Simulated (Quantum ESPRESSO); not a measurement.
# Monolayer ZrBr: surface electronic structure, part 9 of 10

Wanted: the bands by layer, the work function or ionisation potential, and valence spectra of monolayer ZrBr.

Quantum ESPRESSO 7.5; DFT, PBEsol, plane waves, ultrasoft GBRV pseudopotentials, scalar-relativistic (the session's first sound run).

So far, work function, upper face (eV): step 5 (planar potential and vacuum level) 3.56; step 9 (with spin–orbit coupling: planar potential) 3.55; step 12 (before relaxation: planar potential) 3.60.

## 13. Projected DOS and spectra

projwfc.x splits the states by atom and shell, which the spectra need, since each shell has its own cross section.

The input, projwfc.in:

```
&projwfc
  prefix = 'pes'
  outdir = './tmp'
  filpdos = 'pes'
  ngauss = 0
  degauss = 0.01102
  DeltaE = 0.05
  Emin = -27.52
  Emax = 14.48
/
```

Started as:

```console
> OMP_NUM_THREADS=1 mpirun -n 8 projwfc.x -in projwfc.in > projwfc.out
```

What it wrote:

```text
[banner, memory and clock lines left out]
Program PROJWFC v.7.5 starts

          URL

     ./tmp/pes.save/

     IMPORTANT: XC functional enforced from input :
     Exchange-correlation= PBESOL
                           (   1   4  10   8   0   0   0)
     Any further DFT definition will be discarded
     Please, verify this is what you really want

     negative rho (up, down):  1.273E-01 0.000E+00

     Gaussian broadening (read from input): ngauss,degauss=   0    0.011020

     Calling projwave ....
     one sub-group per band group will be used

     linear algebra parallelized on   4 procs

  Problem Sizes
  natomwfc =           34
  nx       =           17
  nbnd     =           27
  nkstot   =           74
  npwx     =          845
  nkb      =           72

     Atomic states used for projection
     (read from pseudopotential files):

     state #   1: atom   1 (Br ), wfc  1 (l=0 m= 1)
     state #   2: atom   1 (Br ), wfc  2 (l=1 m= 1)
     state #   3: atom   1 (Br ), wfc  2 (l=1 m= 2)
     state #   4: atom   1 (Br ), wfc  2 (l=1 m= 3)
     state #   5: atom   2 (Zr ), wfc  1 (l=0 m= 1)
     state #   6: atom   2 (Zr ), wfc  2 (l=1 m= 1)
     state #   7: atom   2 (Zr ), wfc  2 (l=1 m= 2)
     state #   8: atom   2 (Zr ), wfc  2 (l=1 m= 3)
     state #   9: atom   2 (Zr ), wfc  3 (l=2 m= 1)
     state #  10: atom   2 (Zr ), wfc  3 (l=2 m= 2)
     state #  11: atom   2 (Zr ), wfc  3 (l=2 m= 3)
     state #  12: atom   2 (Zr ), wfc  3 (l=2 m= 4)
     state #  13: atom   2 (Zr ), wfc  3 (l=2 m= 5)
     state #  14: atom   2 (Zr ), wfc  4 (l=0 m= 1)
     state #  15: atom   2 (Zr ), wfc  5 (l=1 m= 1)
     state #  16: atom   2 (Zr ), wfc  5 (l=1 m= 2)
     state #  17: atom   2 (Zr ), wfc  5 (l=1 m= 3)
     state #  18: atom   3 (Zr ), wfc  1 (l=0 m= 1)
     state #  19: atom   3 (Zr ), wfc  2 (l=1 m= 1)
     state #  20: atom   3 (Zr ), wfc  2 (l=1 m= 2)
     state #  21: atom   3 (Zr ), wfc  2 (l=1 m= 3)
     state #  22: atom   3 (Zr ), wfc  3 (l=2 m= 1)
     state #  23: atom   3 (Zr ), wfc  3 (l=2 m= 2)
     state #  24: atom   3 (Zr ), wfc  3 (l=2 m= 3)
     state #  25: atom   3 (Zr ), wfc  3 (l=2 m= 4)
     state #  26: atom   3 (Zr ), wfc  3 (l=2 m= 5)
     state #  27: atom   3 (Zr ), wfc  4 (l=0 m= 1)
     state #  28: atom   3 (Zr ), wfc  5 (l=1 m= 1)
     state #  29: atom   3 (Zr ), wfc  5 (l=1 m= 2)
     state #  30: atom   3 (Zr ), wfc  5 (l=1 m= 3)
     state #  31: atom   4 (Br ), wfc  1 (l=0 m= 1)
     state #  32: atom   4 (Br ), wfc  2 (l=1 m= 1)
     state #  33: atom   4 (Br ), wfc  2 (l=1 m= 2)
     state #  34: atom   4 (Br ), wfc  2 (l=1 m= 3)

 k =   0.0000000000  0.0000000000  0.0000000000
==== e(   1) =   -47.08724 eV ====
     psi = 0.463*[#   5]+0.463*[#  18]+0.018*[#  15]+0.018*[#  28]+0.017*[#  14]
          +0.017*[#  27]+0.001*[#   2]+0.001*[#  32]
    |psi|^2 = 1.000
==== e(   2) =   -46.99004 eV ====
     psi = 0.452*[#  18]+0.451*[#   5]+0.034*[#  15]+0.034*[#  28]+0.007*[#  14]
          +0.007*[#  27]+0.005*[#   9]+0.005*[#  22]+0.002*[#   2]+0.002*[#  32]

    |psi|^2 = 1.000
==== e(   3) =   -25.43649 eV ====
     psi = 0.484*[#   6]+0.484*[#  19]+0.010*[#  15]+0.010*[#  28]+0.003*[#   2]
          +0.003*[#  32]+0.002*[#   1]+0.002*[#  31]
    |psi|^2 = 1.000
==== e(   4) =   -24.96970 eV ====
     psi = 0.368*[#   8]+0.368*[#  21]+0.124*[#   7]+0.124*[#  20]+0.006*[#  17]
          +0.006*[#  30]+0.002*[#  16]+0.002*[#  29]
    |psi|^2 = 1.000
==== e(   5) =   -24.96409 eV ====
     psi = 0.368*[#   7]+0.367*[#  20]+0.124*[#   8]+0.124*[#  21]+0.006*[#  16]
          +0.006*[#  29]+0.002*[#  17]+0.002*[#  30]
    |psi|^2 = 1.000
==== e(   6) =   -24.94672 eV ====
     psi = 0.486*[#   6]+0.486*[#  19]+0.009*[#  14]+0.009*[#  27]+0.003*[#   1]
          +0.003*[#  31]+0.002*[#   2]+0.002*[#  32]
    |psi|^2 = 1.000
==== e(   7) =   -24.84372 eV ====
     psi = 0.364*[#  21]+0.364*[#   8]+0.122*[#   7]+0.122*[#  20]+0.009*[#  17]
          +0.009*[#  30]+0.003*[#  16]+0.003*[#  29]
    |psi|^2 = 1.000
==== e(   8) =   -24.84109 eV ====
     psi = 0.364*[#  20]+0.364*[#   7]+0.122*[#   8]+0.122*[#  21]+0.009*[#  16]
          +0.009*[#  29]+0.003*[#  17]+0.003*[#  30]
    |psi|^2 = 1.000
==== e(   9) =   -14.78822 eV ====
     psi = 0.364*[#  31]+0.359*[#   1]+0.081*[#  27]+0.081*[#  14]+0.051*[#  28]
          +0.050*[#  15]+0.004*[#   6]+0.004*[#  19]+0.002*[#   9]+0.002*[#  22]

    |psi|^2 = 1.000
==== e(  10) =   -14.76165 eV ====
     psi = 0.344*[#   1]+0.338*[#  31]+0.121*[#  15]+0.120*[#  28]+0.027*[#  14]
          +0.027*[#  27]+0.006*[#   6]+0.006*[#  19]+0.003*[#   5]+0.003*[#  18]
          +0.002*[#   9]+0.002*[#  22]
    |psi|^2 = 1.000
==== e(  11) =    -3.95703 eV ====
     psi = 0.298*[#  32]+0.298*[#   2]+0.114*[#  14]+0.114*[#  27]+0.043*[#  15]
          +0.043*[#  28]+0.017*[#   5]+0.017*[#  18]+0.017*[#   9]+0.017*[#  22]
          +0.009*[#   1]+0.009*[#  31]
    |psi|^2 = 0.996
==== e(  12) =    -3.54444 eV ====
     psi = 0.378*[#   2]+0.378*[#  32]+0.060*[#   9]+0.060*[#  22]+0.041*[#  14]
          +0.041*[#  27]+0.008*[#   1]+0.008*[#  31]+0.004*[#   5]+0.004*[#  18]
          +0.003*[#  15]+0.003*[#  28]+0.003*[#   6]+0.003*[#  19]
    |psi|^2 = 0.997
==== e(  13) =    -1.18254 eV ====
     psi = 0.305*[#  34]+0.304*[#   4]+0.103*[#  33]+0.102*[#   3]+0.040*[#  25]
          +0.040*[#  12]+0.027*[#  11]+0.027*[#  24]+0.013*[#  13]+0.013*[#  26]
          +0.009*[#  10]+0.009*[#  23]+0.001*[#  17]+0.001*[#  30]
    |psi|^2 = 0.996
==== e(  14) =    -1.15069 eV ====
     psi = 0.305*[#  33]+0.304*[#   3]+0.103*[#  34]+0.102*[#   4]+0.040*[#  26]
          +0.040*[#  13]+0.027*[#  10]+0.027*[#  23]+0.013*[#  12]+0.013*[#  25]
          +0.009*[#  11]+0.009*[#  24]+0.001*[#  16]+0.001*[#  29]
    |psi|^2 = 0.996
==== e(  15) =    -1.07598 eV ====
     psi = 0.323*[#   4]+0.322*[#  34]+0.109*[#   3]+0.108*[#  33]+0.037*[#  12]
          +0.036*[#  25]+0.012*[#  13]+0.012*[#  26]+0.012*[#  11]+0.012*[#  24]
          +0.004*[#  10]+0.004*[#  23]+0.001*[#  17]+0.001*[#  30]
    |psi|^2 = 0.996
==== e(  16) =    -1.04542 eV ====
     psi = 0.324*[#   3]+0.323*[#  33]+0.109*[#   4]+0.109*[#  34]+0.036*[#  13]
          +0.036*[#  26]+0.012*[#  12]+0.012*[#  25]+0.012*[#  10]+0.011*[#  23]
          +0.004*[#  11]+0.004*[#  24]+0.001*[#  16]+0.001*[#  29]
    |psi|^2 = 0.996
[...]
+0.075*[#  28]+0.013*[#   5]+0.013*[#  18]+0.009*[#   6]+0.009*[#  19]
          +0.007*[#   1]+0.007*[#  31]+0.004*[#   9]+0.004*[#  22]
[...]
+0.013*[#  27]+0.009*[#  15]+0.009*[#  28]+0.003*[#   5]+0.003*[#  18]
          +0.002*[#   1]+0.002*[#  31]
[...]
+0.011*[#  17]+0.011*[#  30]+0.010*[#   1]+0.010*[#  31]
[...]
+0.002*[#  22]+0.002*[#  17]+0.002*[#  30]
[...]
+0.001*[#  22]+0.001*[#   3]
[...]
+0.019*[#  23]+0.003*[#  16]+0.003*[#  29]
[...]
+0.002*[#  12]+0.002*[#  25]
[...]
+0.003*[#  24]+0.003*[#   5]+0.003*[#  18]
[...]
+0.001*[#   2]+0.001*[#  32]+0.001*[#  17]+0.001*[#  30]
[...]
+0.003*[#  27]+0.001*[#  17]+0.001*[#  30]
[...]
+0.004*[#  28]+0.003*[#  33]
[...]
+0.002*[#  16]+0.002*[#  29]+0.001*[#  12]+0.001*[#  25]
[...]
+0.002*[#  23]+0.001*[#  13]+0.001*[#  26]
[...]
+0.001*[#  12]+0.001*[#  25]
[...]
+0.008*[#  22]+0.004*[#   2]+0.004*[#  32]
[...]
+0.003*[#  32]+0.001*[#  17]+0.001*[#  30]
[...]
k =   0.0000000000  0.1920123081  0.0000000000
[...]
+0.013*[#  28]+0.001*[#  14]+0.001*[#  27]
[...]
+0.002*[#   2]+0.002*[#  32]
[...]
+0.001*[#  11]+0.001*[#  14]+0.001*[#  24]+0.001*[#  27]
[...]
+0.001*[#   1]+0.001*[#  31]
[...]
psi = 0.491*[#   7]+0.491*[#  20]+0.008*[#  16]+0.008*[#  29]
[...]
+0.001*[#   4]+0.001*[#   9]+0.001*[#  22]+0.001*[#  34]
[...]
psi = 0.486*[#  20]+0.485*[#   7]+0.012*[#  16]+0.012*[#  29]
[...]
+0.001*[#  18]
[...]
+0.001*[#   8]+0.001*[#  21]
[...]
+0.001*[#   1]+0.001*[#  31]+0.001*[#   8]+0.001*[#  21]
[...]
+0.004*[#  17]+0.004*[#  30]+0.003*[#  15]+0.003*[#  28]
[...]
+0.003*[#  31]
[...]
+0.006*[#  31]
[...]
k =   0.0000000000  0.2880184621  0.0000000000
[...]
+0.009*[#  28]
[...]
+0.001*[#  11]+0.001*[#  22]+0.001*[#  24]+0.001*[#  32]
[...]
+0.001*[#  31]
[...]
psi = 0.491*[#   7]+0.491*[#  20]+0.007*[#  16]+0.007*[#  29]
[...]
+0.001*[#  11]+0.001*[#  24]
[...]
psi = 0.485*[#  20]+0.485*[#   7]+0.012*[#  16]+0.012*[#  29]
[...]
+0.002*[#  11]+0.002*[#  24]
[...]
k =   0.0000000000  0.3840246161  0.0000000000
[...]
+0.001*[#  31]
[...]
+0.001*[#  33]
[...]
psi = 0.485*[#  20]+0.485*[#   7]+0.012*[#  16]+0.012*[#  29]
[...]
k =   0.0000000000  0.4800307702  0.0000000000
[...]
+0.001*[#  33]
[...]
+0.001*[#  31]
[...]
+0.004*[#  21]
[...]
+0.001*[#  32]
[...]
+0.001*[#  18]
[...]
k =   0.0000000000 -0.5760369242  0.0000000000
[...]
k =   0.0833333333 -0.0476732332  0.0000000000
[...]
k =   0.0833333333  0.0483329208  0.0000000000
[...]
k =   0.0833333333  0.1443390749  0.0000000000
[...]
k =   0.0833333333  0.2403452289  0.0000000000
[...]
+0.005*[#  25]+0.002*[#   8]+0.002*[#  21]
[...]
k =   0.0833333333  0.3363513829  0.0000000000
[...]
+0.001*[#  28]+0.001*[#   1]+0.001*[#  31]
[...]
+0.011*[#  29]+0.008*[#   8]+0.008*[#  21]
[...]
psi = 0.357*[#  3
[... cut ...]

[...]
+0.001*[#  28]
[...]
+0.001*[#  18]
[...]
k =   0.4166666667 -0.4303784741  0.0000000000
[...]
+0.069*[#  19]+0.002*[#  13]+0.002*[#  26]
[...]
+0.002*[#   8]+0.001*[#  26]
[...]
+0.002*[#  12]+0.002*[#  25]+0.001*[#   6]+0.001*[#  19]
[...]
+0.001*[#   7]+0.001*[#  19]+0.001*[#  20]
[...]
+0.001*[#  21]
[...]
+0.001*[#   8]+0.001*[#  21]
[...]
+0.003*[#   1]+0.003*[#  31]
[...]
+0.002*[#  20]+0.002*[#   8]+0.002*[#  21]
[...]
+0.002*[#   5]+0.002*[#  18]
[...]
+0.001*[#   8]+0.001*[#  21]
[...]
+0.003*[#  22]+0.003*[#  29]+0.001*[#  15]+0.001*[#  28]
[...]
+0.002*[#  28]
[...]
+0.004*[#   4]+0.004*[#  34]+0.003*[#  14]+0.003*[#  27]
[...]
+0.003*[#   1]+0.003*[#  31]+0.002*[#  15]+0.002*[#  28]
[...]
+0.004*[#  30]
[...]
+0.004*[#  13]+0.003*[#  26]+0.003*[#   3]+0.003*[#  33]
[...]
+0.002*[#  28]+0.002*[#   5]+0.002*[#  18]
[...]
k =   0.4166666667 -0.3343723201  0.0000000000
[...]
+0.002*[#  10]+0.002*[#  23]+0.001*[#  12]+0.001*[#  25]
[...]
+0.002*[#  23]+0.002*[#  30]+0.001*[#   3]+0.001*[#  33]
[...]
+0.001*[#  32]
[...]
+0.001*[#   2]+0.001*[#  32]
[...]
+0.001*[#   3]+0.001*[#  33]
[...]
+0.001*[#  17]+0.001*[#  30]+0.001*[#   3]+0.001*[#  33]
[...]
|psi|^2 = 1.000
==== e(   9) =   -14.17863 eV ====
     psi = 0.445*[#  31]+0.414*[#   1]+0.019*[#  29]+0.018*[#  16]+0.016*[#  23]
[...]
|psi|^2 = 1.000
==== e(  10) =   -14.17295 eV ====
     psi = 0.444*[#   1]+0.413*[#  31]+0.025*[#  16]+0.023*[#  29]+0.015*[#  10]
[...]
|psi|^2 = 1.000
==== e(  11) =    -4.24052 eV ====
     psi = 0.284*[#  33]+0.281*[#   3]+0.102*[#  34]+0.100*[#   4]+0.026*[#  27]
[...]
+0.001*[#  19]
    |psi|^2 = 0.997
==== e(  12) =    -4.20912 eV ====
     psi = 0.284*[#   3]+0.280*[#  33]+0.108*[#   4]+0.106*[#  34]+0.023*[#  14]
[...]
+0.001*[#  18]
    |psi|^2 = 0.996
==== e(  13) =    -2.82059 eV ====
     psi = 0.394*[#  32]+0.390*[#   2]+0.032*[#  26]+0.032*[#  13]+0.025*[#  23]
[...]
+0.001*[#   5]+0.001*[#  18]
    |psi|^2 = 0.997
==== e(  14) =    -2.78489 eV ====
     psi = 0.393*[#   2]+0.389*[#  32]+0.034*[#  13]+0.033*[#  26]+0.014*[#  12]
[...]
+0.010*[#  16]+0.010*[#  29]+0.009*[#  11]+0.009*[#  24]+0.005*[#  17]
          +0.005*[#  30]+0.005*[#   9]+0.004*[#  22]+0.003*[#  14]+0.003*[#  27]
          +0.002*[#   7]+0.002*[#  20]+0.001*[#   4]+0.001*[#  34]+0.001*[#   3]
          +0.001*[#   8]+0.001*[#  21]+0.001*[#  33]
    |psi|^2 = 0.997
==== e(  15) =    -2.02767 eV ====
     psi = 0.302*[#  34]+0.299*[#   4]+0.114*[#  33]+0.113*[#   3]+0.045*[#  24]
          +0.045*[#  11]+0.017*[#  23]+0.017*[#  10]+0.005*[#  17]+0.005*[#  30]
          +0.004*[#  16]+0.004*[#  29]+0.003*[#   9]+0.003*[#  22]+0.003*[#   2]
          +0.003*[#  32]+0.002*[#  15]+0.002*[#  28]+0.002*[#  14]+0.002*[#  27]

    |psi|^2 = 0.997
==== e(  16) =    -1.98846 eV ====
     psi = 0.312*[#   4]+0.309*[#  34]+0.114*[#   3]+0.113*[#  33]+0.041*[#  11]
          +0.040*[#  24]+0.013*[#  10]+0.013*[#  23]+0.005*[#  17]+0.005*[#  30]
          +0.004*[#   9]+0.004*[#  22]+0.004*[#  14]+0.004*[#  27]+0.003*[#  16]
          +0.003*[#  29]+0.001*[#  12]+0.001*[
```

The job ended after 2.7 s (8 MPI ranks of Arm Neoverse N1, shared host).

This step gave:

```
share of occupied states in no projected shell : 0.0024 of the occupied states in the window
DOS at the Fermi level                         : 0.8522 states/eV/cell
```

The DOS has structure finer than the step of the table below, so its rows give means over 1 eV, whole bins alone (the curve runs from -29.8 to 2.67 eV). Peaks (eV: height): total -27.4: 23.6, -16.7: 7.89, -5.3: 8.70, 0.8: 8.10; Br 4p -6.3: 3.29, -5.3: 6.83, -4.3: 3.33, 0.8: 0.881; Zr 4d -5.3: 1.08, -1.1: 4.15, 0.8: 6.76, 2.1: 3.34; Zr 5p -16.7: 0.782, -5.3: 0.368, -2.0: 0.978, -1.1: 1.18; Zr 5s -17.1: 0.181, -6.3: 0.266, -2.1: 0.488, -1.1: 0.270.

Table of DOS by E, zero at the Fermi level; means over each step; values in states/eV/cell:

```
E (eV)    total    Br 4p    Zr 4d    Zr 5p    Zr 5s    Br 4s  Zr 4p
   -29        0        0        0        0        0        0      0
   -28     6.70   0.0288   0.0325   0.0733   0.0197   0.0104   6.53
   -27     5.30   0.0173   0.0221   0.0817   0.0158  0.00467   5.17
   -26        0        0        0        0        0        0      0
   -25        0        0        0        0        0        0      0
   -24        0        0        0        0        0        0      0
   -23        0        0        0        0        0        0      0
   -22        0        0        0        0        0        0      0
   -21        0        0        0        0        0        0      0
   -20        0        0        0        0        0        0      0
   -19        0        0        0        0        0        0      0
   -18  0.00360        0   2.6e-5   6.3e-4   3.8e-4  0.00257      0
   -17     3.76  0.00427    0.147    0.469    0.102     3.03      0
   -16    0.242   1.5e-4   0.0130   0.0181  0.00129    0.209      0
   -15        0        0        0        0        0        0      0
   -14        0        0        0        0        0        0      0
   -13        0        0        0        0        0        0      0
   -12        0        0        0        0        0        0      0
   -11        0        0        0        0        0        0      0
   -10        0        0        0        0        0        0      0
    -9        0        0        0        0        0        0      0
    -8        0        0        0        0        0        0      0
    -7    0.941    0.725   0.0928   0.0678   0.0492  0.00313      0
    -6     3.84     2.92    0.372    0.256    0.228   0.0542      0
    -5     4.51     3.60    0.550    0.173    0.100   0.0785      0
    -4     2.66     2.23    0.353   0.0398   0.0199  0.00557      0
    -3   0.0541   0.0413  0.00690  0.00234  0.00329   8.2e-5      0
    -2     2.92    0.358     1.82    0.497    0.225  0.00267      0
    -1     2.85    0.164     2.04    0.511    0.118  0.00116      0
     0     1.45   0.0515     1.33   0.0134   0.0121  0.00545      0
     1     4.75    0.485     3.99   0.0816   0.0455   0.0304      0
     2     3.05    0.263     2.50    0.129   0.0189   0.0479      0
```

The two runs compared:

| quantity | this run | base run | difference |
| --- | --- | --- | --- |
| DOS at the Fermi level (states/eV/cell) | 0.8522 | 0.7949 | 0.0573 |

(Part 9 of 10 ends here.)

[Logs are printed without paths, hosts, clocks, repeated set-up lines and the standing remarks that a program may print on its own settings, such as how far it seeks lower states.]

[Hosts, paths, dates, database ids (printed as entryN), source tags and the programs' standing remarks are cut or masked in the printed files.]

[Maps of the electrostatic potential energy from the unnamed code leave out the sawtooth potential of an applied field or a dipole correction, so their vacuum need not be flat; work functions include it.]
